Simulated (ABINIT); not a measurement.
# A GW chain in ABINIT: RbH (Fm-3m), part 2 of 3

How does a plane-wave GW calculation on RbH (Fm-3m) run from the first input to the gap?

ABINIT 10.8.3; LDA and many-body steps on it, plane waves. Known limits of the many-body steps: not at the basis limit; no spin-orbit coupling.

So far. Step 2 (Ground state): The gap is direct, at (0.500, 0.000, 0.000).

The database entry behind the starting cell differs from later determinations by our own check (0.1 to 0.3 % short, probably kX units), so it need not match the best structure at ambient conditions.

### 3. Bands along the symmetry lines

Level of this step: DFT, LDA, plane waves, norm-conserving pseudopotentials (ABINIT).

The cheap functional maps the bands first; the places of the edges decide which points the dearer methods must see.

The input, run.abi:

```
acell 3*1.0 Angstrom
rprim 
  -0.000000000000 3.018500000000 3.018500000000
  3.018500000000 -0.000000000000 3.018500000000
  3.018500000000 3.018500000000 0.000000000000
ntypat 2
znucl 37 1
natom 2
typat 1 2
xred 
  0.000000000000 0.000000000000 0.000000000000
  0.500000000000 0.500000000000 0.500000000000
pp_dirpath "pseudos"
pseudos "Rb.upf, H.upf"
ecut 31
iscf -2
irdden 1
kptopt 0
nkpt 50
kpt 
  0.00000000 0.00000000 0.00000000
  0.06250000 0.00000000 0.06250000
  0.12500000 0.00000000 0.12500000
  0.18750000 0.00000000 0.18750000
  0.25000000 0.00000000 0.25000000
  0.31250000 0.00000000 0.31250000
  0.37500000 0.00000000 0.37500000
  0.43750000 0.00000000 0.43750000
  0.50000000 0.00000000 0.50000000
  0.51562500 0.03125000 0.51562500
  0.53125000 0.06250000 0.53125000
  0.54687500 0.09375000 0.54687500
  0.56250000 0.12500000 0.56250000
  0.57812500 0.15625000 0.57812500
  0.59375000 0.18750000 0.59375000
  0.60937500 0.21875000 0.60937500
  0.62500000 0.25000000 0.62500000
  0.37500000 0.37500000 0.75000000
  0.32812500 0.32812500 0.65625000
  0.28125000 0.28125000 0.56250000
  0.23437500 0.23437500 0.46875000
  0.18750000 0.18750000 0.37500000
  0.14062500 0.14062500 0.28125000
  0.09375000 0.09375000 0.18750000
  0.04687500 0.04687500 0.09375000
  0.00000000 0.00000000 0.00000000
  0.06250000 0.06250000 0.06250000
  0.12500000 0.12500000 0.12500000
  0.18750000 0.18750000 0.18750000
  0.25000000 0.25000000 0.25000000
  0.31250000 0.31250000 0.31250000
  0.37500000 0.37500000 0.37500000
  0.43750000 0.43750000 0.43750000
  0.50000000 0.50000000 0.50000000
  0.50000000 0.46875000 0.53125000
  0.50000000 0.43750000 0.56250000
  0.50000000 0.40625000 0.59375000
  0.50000000 0.37500000 0.62500000
  0.50000000 0.34375000 0.65625000
  0.50000000 0.31250000 0.68750000
  0.50000000 0.28125000 0.71875000
  0.50000000 0.25000000 0.75000000
  0.50000000 0.21875000 0.71875000
  0.50000000 0.18750000 0.68750000
  0.50000000 0.15625000 0.65625000
  0.50000000 0.12500000 0.62500000
  0.50000000 0.09375000 0.59375000
  0.50000000 0.06250000 0.56250000
  0.50000000 0.03125000 0.53125000
  0.50000000 0.00000000 0.50000000
istwfk *1
nband 12
nbdbuf 2
tolwfr 1e-08
nstep 40
prtwf 0
prtvol 0
indata_prefix "in"
outdata_prefix "out"
tmpdata_prefix "tmp"
```

On the command line:

```bash
OMP_NUM_THREADS=1 mpirun -n 4 abinit run.abi > log
```

Numbers of over 12 decimals in the logs are rounded to 6 here.

The program printed:

```text
.Version 10.8.3 of ABINIT. v10.8.2 released Aug 2026.

 Symmetries : space group Fm -3 m (#225); Bravais cF (face-center cubic)
[... echo of the input left out ...]
== DATASET  1 ==================================================================
-   mpi_nproc: 4, omp_nthreads: 1 (-1 if OMP is not activated)

--- !DatasetInfo
iteration_state: {dtset: 1, }
dimensions: {natom: 2, nkpt: 50, mband: 12, nsppol: 1, nspinor: 1, nspden: 1, mpw: 3119, }
cutoff_energies: {ecut:  31.0, pawecutdg:  -1.0, }
electrons: {nelect:   1.00000000E+01, charge:   0.00000000E+00, occopt:   1.00000000E+00, tsmear:   1.00000000E-02, }

 Real(R)+Recip(G) space primitive vectors, cartesian coordinates (Bohr,Bohr^-1):
 R(1)=  0.0000000  5.7041383  5.7041383  G(1)= -0.0876557  0.0876557  0.0876557
 R(2)=  5.7041383  0.0000000  5.7041383  G(2)=  0.0876557 -0.0876557  0.0876557
 R(3)=  5.7041383  5.7041383  0.0000000  G(3)=  0.0876557  0.0876557 -0.0876557
 Unit cell volume ucvol=  3.7119331E+02 bohr^3
 Angles (23,13,12)=  6.00000000E+01  6.00000000E+01  6.00000000E+01 degrees

 getcut: wavevector=  0.0000  0.0000  0.0000  ngfft=  45  45  45
         ecut(hartree)=     31.000   => boxcut(ratio)=   2.17621

--- Pseudopotential description ------------------------------------------------
- Rb Generated using ONCVPSP code by D. R. Hamann
- 37.00000   9.00000  180309                  znucl, zion, pspdat
12 -1012 2 -1 2226                            pspcod,pspxc,lmax,lloc,mmax
     nproj     2     2     2
  pspatm : epsatm=   34.43095479
         --- l  ekb(1:nproj) -->
             0    9.016699   -0.508289
             1    3.217695   -0.387021
             2    1.152608   -1.054299
 pspatm: atomic psp has been read  and splines computed

- H Generated using ONCVPSP code by D. R. Hamann
-  1.00000   1.00000  180309                  znucl, zion, pspdat
12 -1012 1 -1 1180                            pspcod,pspxc,lmax,lloc,mmax
     nproj     2     1     0
  pspatm : epsatm=    0.35439867
         --- l  ekb(1:nproj) -->
[...]
1   -0.275071
 pspatm: atomic psp has been read  and splines computed

--------------------------------------------------------------------------------

================================================================================
 prteigrs : about to open file out_EIG
 Non-SCF case, kpt    1 (  0.00000  0.00000  0.00000), residuals and eigenvalues=
  6.98E-09  1.85E-09  2.81E-09  6.75E-09  3.07E-09  3.07E-09  9.18E-10  4.59E-09
  4.73E-09  6.55E-09  7.11E-08  1.44E-06
 -9.8069E-01 -3.8849E-01 -3.8849E-01 -3.8849E-01 -9.3776E-02  2.2017E-01
  2.2210E-01  2.2210E-01  2.2210E-01  2.9067E-01  2.9067E-01  3.6560E-01
 Non-SCF case, kpt    2 (  0.06250  0.00000  0.06250), residuals and eigenvalues=
  3.34E-09  3.70E-09  1.19E-09  1.85E-09  6.72E-09  7.68E-09  1.16E-09  1.03E-09
  4.16E-09  5.55E-09  1.20E-08  4.05E-06
 -9.8062E-01 -3.8929E-01 -3.8873E-01 -3.8873E-01 -9.0880E-02  2.1406E-01
[...]
Non-SCF case, kpt    3 (  0.12500  0.00000  0.12500), residuals and eigenvalues=
  1.13E-09  3.39E-09  1.78E-09  4.11E-09  2.25E-09  7.87E-09  1.00E-09  3.75E-09
  9.34E-09  1.68E-09  1.79E-08  7.59E-05
[...]
Non-SCF case, kpt   49 (  0.50000  0.03125  0.53125), residuals and eigenvalues=
[...]
Non-SCF case, kpt   50 (  0.50000  0.00000  0.50000), residuals and eigenvalues=
[...]
-9.7879E-01 -4.0498E-01 -3.9468E-01 -3.9468E-01 -4.8369E-02  1.3536E-01
  1.6599E-01  2.9820E-01  2.9820E-01  3.0906E-01  3.4414E-01  3.6300E-01

--- !ResultsGS
iteration_state: {dtset: 1, }
comment   : Summary of ground state results
lattice_vectors:
- [ -0.0000000,   5.7041383,   5.7041383, ]
- [  5.7041383,  -0.0000000,   5.7041383, ]
- [  5.7041383,   5.7041383,   0.0000000, ]
lattice_lengths: [   8.06687,    8.06687,    8.06687, ]
lattice_angles: [ 60.000,  60.000,  60.000, ] # degrees, (23, 13, 12)
lattice_volume:   3.7119331E+02
convergence: {deltae:  0.000E+00, res2:  0.000E+00, residm:  9.927E-09, diffor:  0.000E+00, }
etotal    :  -2.76958452E+01
entropy   :   0.00000000E+00
fermie    :  -2.02276083E-02
cartesian_stress_tensor: null
pressure_GPa: null
xred      :
- [  0.0000E+00,   0.0000E+00,   0.0000E+00, Rb]
- [  5.0000E-01,   5.0000E-01,   5.0000E-01,  H]
cartesian_forces: null
force_length_stats: {min: null, max: null, mean: null, }

 Integrated electronic density in atomic spheres:
 ------------------------------------------------
 Atom  Sphere_radius  Integrated_density
[...]
================================================================================

 ----iterations are completed or convergence reached----

 Mean square residual over all n,k,spin=   43.950E-10; max=  99.266E-10
 reduced coordinates (array xred) for    2 atoms
       0.000000000000      0.000000000000      0.000000000000
       0.500000000000      0.500000000000      0.500000000000

 cartesian coordinates (angstrom) at end:
[...]
length scales=  1.889726125908  1.889726125908  1.889726125908 bohr
              =  1.000000000000  1.000000000000  1.000000000000 angstroms
 prteigrs : about to open file out_EIG
 Eigenvalues (hartree) for nkpt=  50  k points:
 kpt#   1, nband= 12, wtk=  1.00000, kpt=  0.0000  0.0000  0.0000 (reduced coord)
[...]
kpt#   2, nband= 12, wtk=  1.00000, kpt=  0.0625  0.0000  0.0625 (reduced coord)
[...]
kpt#   3, nband= 12, wtk=  1.00000, kpt=  0.1250  0.0000  0.1250 (reduced coord)
[...]
kpt#  49, nband= 12, wtk=  1.00000, kpt=  0.5000  0.0313  0.5313 (reduced coord)
  -0.97879   -0.40489   -0.39478   -0.39471   -0.04792    0.13559    0.16561    0.28333
   0.29900    0.31892    0.35127    0.36297
 kpt#  50, nband= 12, wtk=  1.00000, kpt=  0.5000  0.0000  0.5000 (reduced coord)
  -0.97879   -0.40498   -0.39468   -0.39468   -0.04837    0.13536    0.16599    0.29820
   0.29820    0.30906    0.34414    0.36300

== END DATASET(S) ==============================================================
================================================================================

 -outvars: echo values of variables after computation  --------
            nband          12
             nkpt          50
          spgroup         225
 [... the other variables as echoed above ...]

 Calculation completed.
```

Wall time 8.6 s (4 MPI ranks of Intel Xeon Platinum 8488C (Sapphire Rapids), shared host); peak memory 0.32 GiB.

Numbers from this step:

| Property | Result |
| --- | --- |
| gap | 2.536 eV |
| k of the valence top | 0.5, 0.5, 0.5 |
| k of the conduction bottom | 0.5, 0.5, 0.5 |
| least direct gap | 2.536 eV |

The gap is 2.536 eV, as in the run before at this level.

Electronic bands along the path, in eV, zero at the top of the highest filled band; v1 is the highest filled band, c1 the lowest empty one:

```csv
point,v4,v3,v2,v1,c1,c2,c3,c4
Γ,-10.02,-10.02,-10.02,-2.00,6.54,6.59,6.59,6.59
halfway,-10.28,-10.11,-10.11,-1.10,4.71,5.09,7.18,7.18
X,-10.47,-10.19,-10.19,-0.77,4.23,5.07,8.66,8.66
halfway,-10.45,-10.23,-10.18,-0.67,4.26,4.99,7.70,8.05
U,-10.39,-10.31,-10.15,-0.45,4.08,4.83,7.29,7.49
jump to K,-10.39,-10.31,-10.15,-0.45,4.08,4.83,7.29,7.49
halfway,-10.33,-10.14,-10.05,-0.87,4.24,5.07,6.80,7.49
Γ,-10.02,-10.02,-10.02,-2.00,6.54,6.59,6.59,6.59
halfway,-10.29,-10.05,-10.05,-1.16,4.32,6.56,6.56,6.70
L,-10.54,-10.08,-10.08,0.00,2.54,6.02,6.02,7.68
halfway,-10.46,-10.21,-10.12,-0.21,3.31,5.10,6.48,8.80
W,-10.33,-10.33,-10.21,-0.41,4.60,4.60,5.89,9.75
halfway,-10.43,-10.23,-10.20,-0.60,4.33,4.92,6.77,8.99
X,-10.47,-10.19,-10.19,-0.77,4.23,5.07,8.66,8.66
```

The electronic bands as a text plot (rows in eV, shown from -8.0 to 7.6 only):

```
    7.3 |     ++++      +++     +++++          ++             +
    6.6 |+++++             ++++++  ++++++++++++      ++++    +
    6.0 |  ++                      +++   ++    ++++++    ++++
    5.3 |    +++     ++         +++        +        +++        ++
    4.7 |     +++++++  +++++++++ ++                    ++++++++
    4.0 |          +++++++++  +++           +           +    ++++
    3.4 |                   ++               +++      ++
    2.7 |                                       ++++++
    2.1 |
    1.4 |
    0.8 |
    0.1 |                                       ******
   -0.5 |         **************             ***      ***********
   -1.2 |    *****              ***         *
   -1.8 |****                      *********
   -2.5 |
   -3.1 |
   -3.8 |
   -4.4 |
   -5.1 |
   -5.7 |
   -6.4 |
   -7.0 |
   -7.7 |
         Γ           X  U|K            Γ         L        W     X
```

### 4. Empty states on the mesh, 4×4×4 mesh, 40 bands

The sums over transitions need many empty states on a uniform mesh; this step solves for them.

The input, run.abi:

```
acell 3*1.0 Angstrom
rprim 
  -0.000000000000 3.018500000000 3.018500000000
  3.018500000000 -0.000000000000 3.018500000000
  3.018500000000 3.018500000000 0.000000000000
ntypat 2
znucl 37 1
natom 2
typat 1 2
xred 
  0.000000000000 0.000000000000 0.000000000000
  0.500000000000 0.500000000000 0.500000000000
pp_dirpath "pseudos"
pseudos "Rb.upf, H.upf"
ecut 31
ngkpt 4 4 4
nshiftk 1
shiftk 0 0 0
kptopt 1
chksymbreak 0
iscf -2
irdden 1
istwfk *1
nband 40
nbdbuf 4
tolwfr 1e-09
nstep 60
prtvol 0
indata_prefix "in"
outdata_prefix "out"
tmpdata_prefix "tmp"
```

The program printed:

```text
.Version 10.8.3 of ABINIT. v10.8.2 released Aug 2026.

 Symmetries : space group Fm -3 m (#225); Bravais cF (face-center cubic)
[... echo of the input left out ...]
== DATASET  1 ==================================================================
-   mpi_nproc: 4, omp_nthreads: 1 (-1 if OMP is not activated)

--- !DatasetInfo
iteration_state: {dtset: 1, }
dimensions: {natom: 2, nkpt: 8, mband: 40, nsppol: 1, nspinor: 1, nspden: 1, mpw: 3119, }
cutoff_energies: {ecut:  31.0, pawecutdg:  -1.0, }
electrons: {nelect:   1.00000000E+01, charge:   0.00000000E+00, occopt:   1.00000000E+00, tsmear:   1.00000000E-02, }

 Real(R)+Recip(G) space primitive vectors, cartesian coordinates (Bohr,Bohr^-1):
 R(1)=  0.0000000  5.7041383  5.7041383  G(1)= -0.0876557  0.0876557  0.0876557
 R(2)=  5.7041383  0.0000000  5.7041383  G(2)=  0.0876557 -0.0876557  0.0876557
 R(3)=  5.7041383  5.7041383  0.0000000  G(3)=  0.0876557  0.0876557 -0.0876557
 Unit cell volume ucvol=  3.7119331E+02 bohr^3
 Angles (23,13,12)=  6.00000000E+01  6.00000000E+01  6.00000000E+01 degrees

 getcut: wavevector=  0.0000  0.0000  0.0000  ngfft=  45  45  45
         ecut(hartree)=     31.000   => boxcut(ratio)=   2.17621

--- Pseudopotential description ------------------------------------------------
- Rb Generated using ONCVPSP code by D. R. Hamann
- 37.00000   9.00000  180309                  znucl, zion, pspdat
12 -1012 2 -1 2226                            pspcod,pspxc,lmax,lloc,mmax
     nproj     2     2     2
  pspatm : epsatm=   34.43095479
         --- l  ekb(1:nproj) -->
             0    9.016699   -0.508289
             1    3.217695   -0.387021
             2    1.152608   -1.054299
 pspatm: atomic psp has been read  and splines computed

- H Generated using ONCVPSP code by D. R. Hamann
-  1.00000   1.00000  180309                  znucl, zion, pspdat
12 -1012 1 -1 1180                            pspcod,pspxc,lmax,lloc,mmax
     nproj     2     1     0
  pspatm : epsatm=    0.35439867
         --- l  ekb(1:nproj) -->
[...]
1   -0.275071
 pspatm: atomic psp has been read  and splines computed

--------------------------------------------------------------------------------

================================================================================
 prteigrs : about to open file out_EIG
 Non-SCF case, kpt    1 (  0.00000  0.00000  0.00000), residuals and eigenvalues=
  2.47E-10  1.30E-10  1.29E-10  5.84E-10  6.32E-11  4.26E-10  6.56E-11  1.09E-10
  3.05E-10  5.02E-11  3.04E-10  9.94E-11  2.79E-11  9.60E-11  2.16E-10  3.43E-11
  6.86E-11  1.74E-10  9.92E-11  6.31E-10  5.48E-10  1.16E-10  3.38E-10  3.22E-10
[...]
-9.8069E-01 -3.8849E-01 -3.8849E-01 -3.8849E-01 -9.3776E-02  2.2017E-01
  2.2210E-01  2.2210E-01  2.2210E-01  2.9067E-01  2.9067E-01  3.6560E-01
  3.9415E-01  3.9415E-01  3.9415E-01  6.9404E-01  6.9404E-01  6.9404E-01
  7.3584E-01  7.3584E-01  7.3584E-01  8.5737E-01  8.5737E-01  8.7243E-01
  9.6993E-01  9.6993E-01  9.6993E-01  1.1495E+00  1.1843E+00  1.1843E+00
  1.1883E+00  1.1883E+00  1.1883E+00  1.2901E+00  1.2901E+00  1.2901E+00
  1.3578E+00  1.3682E+00  1.3682E+00  1.3682E+00
 prteigrs : prtvol=0 or 1, do not print more k-points.

--- !ResultsGS
iteration_state: {dtset: 1, }
comment   : Summary of ground state results
lattice_vectors:
- [ -0.0000000,   5.7041383,   5.7041383, ]
- [  5.7041383,  -0.0000000,   5.7041383, ]
- [  5.7041383,   5.7041383,   0.0000000, ]
lattice_lengths: [   8.06687,    8.06687,    8.06687, ]
lattice_angles: [ 60.000,  60.000,  60.000, ] # degrees, (23, 13, 12)
lattice_volume:   3.7119331E+02
convergence: {deltae:  0.000E+00, res2:  0.000E+00, residm:  9.649E-10, diffor:  0.000E+00, }
etotal    :  -2.76958452E+01
entropy   :   0.00000000E+00
fermie    :  -2.02276083E-02
cartesian_stress_tensor: null
pressure_GPa: null
xred      :
- [  0.0000E+00,   0.0000E+00,   0.0000E+00, Rb]
- [  5.0000E-01,   5.0000E-01,   5.0000E-01,  H]
cartesian_forces: null
force_length_stats: {min: null, max: null, mean: null, }

 Integrated electronic density in atomic spheres:
 ------------------------------------------------
 Atom  Sphere_radius  Integrated_density
[...]
================================================================================

 ----iterations are completed or convergence reached----

 Mean square residual over all n,k,spin=   36.129E-11; max=  96.490E-11
 reduced coordinates (array xred) for    2 atoms
       0.000000000000      0.000000000000      0.000000000000
       0.500000000000      0.500000000000      0.500000000000

 cartesian coordinates (angstrom) at end:
    1      0.000000     0.000000     0.000000
    2      3.018500     3.018500     3.018500
 length scales=  1.889726125908  1.889726125908  1.889726125908 bohr
              =  1.000000000000  1.000000000000  1.000000000000 angstroms
 prteigrs : about to open file out_EIG
 Eigenvalues (hartree) for nkpt=   8  k points:
 kpt#   1, nband= 40, wtk=  0.01563, kpt=  0.0000  0.0000  0.0000 (reduced coord)
[...]
0.96993    0.96993    0.96993    1.14950    1.18429    1.18429    1.18829    1.18829
   1.18829    1.29011    1.29011    1.29011    1.35779    1.36816    1.36816    1.36816
 prteigrs : prtvol=0 or 1, do not print more k-points.

== END DATASET(S) ==============================================================
================================================================================

 -outvars: echo values of variables after computation  --------
            nband          40
             nkpt           8
          spgroup         225
 [... the other variables as echoed above ...]

 Calculation completed.
```

Run time: 5.9 s. Hardware: 4 MPI ranks; peak memory 0.31 GiB; 23 s of CPU time.

This step gave:

- gap: 2.536 eV
- k of the valence top: 0.5, 0, 0
- k of the conduction bottom: 0.5, 0, 0
- least direct gap: 2.536 eV
- k points computed: 8
- lowest point of the top converged band, above the valence top: 33.56 eV

On this mesh the gap is 2.536 eV.

### 5. Screening, 4×4×4 mesh, 36 bands, screening to 87.1 eV

The RPA dielectric matrix is built and inverted for each q.

This step: RPA screening on LDA, plane waves, norm-conserving pseudopotentials.

run.abi: that of step 4 with these lines changed.

```diff
@@ -20,10 +20,11 @@
 chksymbreak 0
-iscf -2
-irdden 1
 istwfk *1
-nband 40
-nbdbuf 4
-tolwfr 1e-09
-nstep 60
-prtvol 0
+occopt 1
+irdwfk 1
+optdriver 3
+nband 36
+ecuteps 3.2
+inclvkb 2
+awtr 1
+symchi 1
 indata_prefix "in"
```

The program printed:

```text
.Version 10.8.3 of ABINIT. v10.8.2 released Aug 2026.

 Symmetries : space group Fm -3 m (#225); Bravais cF (face-center cubic)
[... echo of the input left out ...]
== DATASET  1 ==================================================================
-   mpi_nproc: 4, omp_nthreads: 1 (-1 if OMP is not activated)

--- !DatasetInfo
iteration_state: {dtset: 1, }
dimensions: {natom: 2, nkpt: 8, mband: 36, nsppol: 1, nspinor: 1, nspden: 1, mpw: 3119, }
cutoff_energies: {ecut:  31.0, pawecutdg:  -1.0, }
electrons: {nelect:   1.00000000E+01, charge:   0.00000000E+00, occopt:   1.00000000E+00, tsmear:   1.00000000E-02, }

 SCREENING: Calculation of the susceptibility and dielectric matrices

 Based on a program developped by R.W. Godby, V. Olevano, G. Onida, and L. Reining.
 Incorporated in ABINIT by V. Olevano, G.-M. Rignanese, and M. Torrent.
.Using double precision arithmetic ; gwpc =  8

[... cell and pseudopotentials left out ...]
--------------------------------------------------------------------------------

 ==== K-mesh for the wavefunctions ====
 Number of points in the irreducible wedge :     8
[... list of points left out ...]
 Together with 48 symmetry operations and time-reversal symmetry
 yields    64 points in the full Brillouin Zone.

 ==== Q-mesh for the screening function ====
 Number of points in the irreducible wedge :     8
[... list of points left out ...]
 Together with 48 symmetry operations and time-reversal symmetry
 yields    64 points in the full Brillouin Zone.

 setmesh: FFT mesh size selected  =    27x   27x   27
          total number of points  =        19683

 vcoul_init : cutoff-mode = AUXILIARY_FUNCTION
 q-points for optical limit:   1
     1)      0.000010    0.000020    0.000030

- screening: taking advantage of time-reversal symmetry
- Maximum band index for partially occupied states nbvw = 5
- Remaining bands to be divided among processors   nbcw = 31
- Number of bands treated by each node ~7

 Number of electrons calculated from density =   10.0000; Expected =   10.0000
 average of density, n =  0.026940
 r_s =    2.0694
 omega_plasma =   15.8327 [eV]

 calculating chi0 at frequencies [eV] :
  1    0.000000E+00    0.000000E+00
  2    0.000000E+00    1.583272E+01

--------------------------------------------------------------------------------
  q-point number  1        q = ( 0.000000, 0.000000, 0.000000) [r.l.u.]
--------------------------------------------------------------------------------
[... chi0 elements left out ...]
 For q-point:  0.000010 0.000020 0.000030
  dielectric constant =   2.8984
  dielectric constant without local fields =   3.3165

  Average fulfillment of the sum rule on Im[epsilon] for q-point    1 :     63.96  [%]
[... wings left out ...]
  q-point number  2        q = ( 0.250000, 0.000000, 0.000000) [r.l.u.]
--------------------------------------------------------------------------------
[... chi0 elements left out ...]
  Average fulfillment of the sum rule on Im[epsilon] for q-point    2 :     84.89  [%]

 [... 6 further q-points ...]
```

The job ended after 4.4 s (4 MPI ranks; peak memory 0.5 GiB).

This step gave:

```
ε∞ with local fields, on this mesh, along the program's q direction : 2.898
the same without local fields                                       : 3.317
plasma frequency                                                    : 15.83 eV
plane waves in the screening matrix                                 : 113
```

Local fields lower ε∞ by 13 %.

[end of part 2 of 3]

[Paths, hosts, dates, memory and timing lines, banners, echoed tables and standing remarks are left out of the program output.]

[Logs are printed without paths, hosts, clocks, repeated set-up lines and the standing remarks that a program may print on its own settings, such as how far it seeks lower states.]

[Runs of the session that timed out or met a known fault of the program may be left out.]

[Hosts, paths, dates, database ids (printed as entryN), source tags and the programs' standing remarks are cut or masked in the printed files.]

[G0W0 gaps are taken among the corrected bands and points alone; a level outside them can change the order at an edge.]

[Where the unnamed code stands beside ABINIT at settings called matched, ABINIT's density can come from a denser mesh and the files from another edition; pairs whose starting gaps differed by over 0.03 eV were left out, so agreement reads better than it is.]
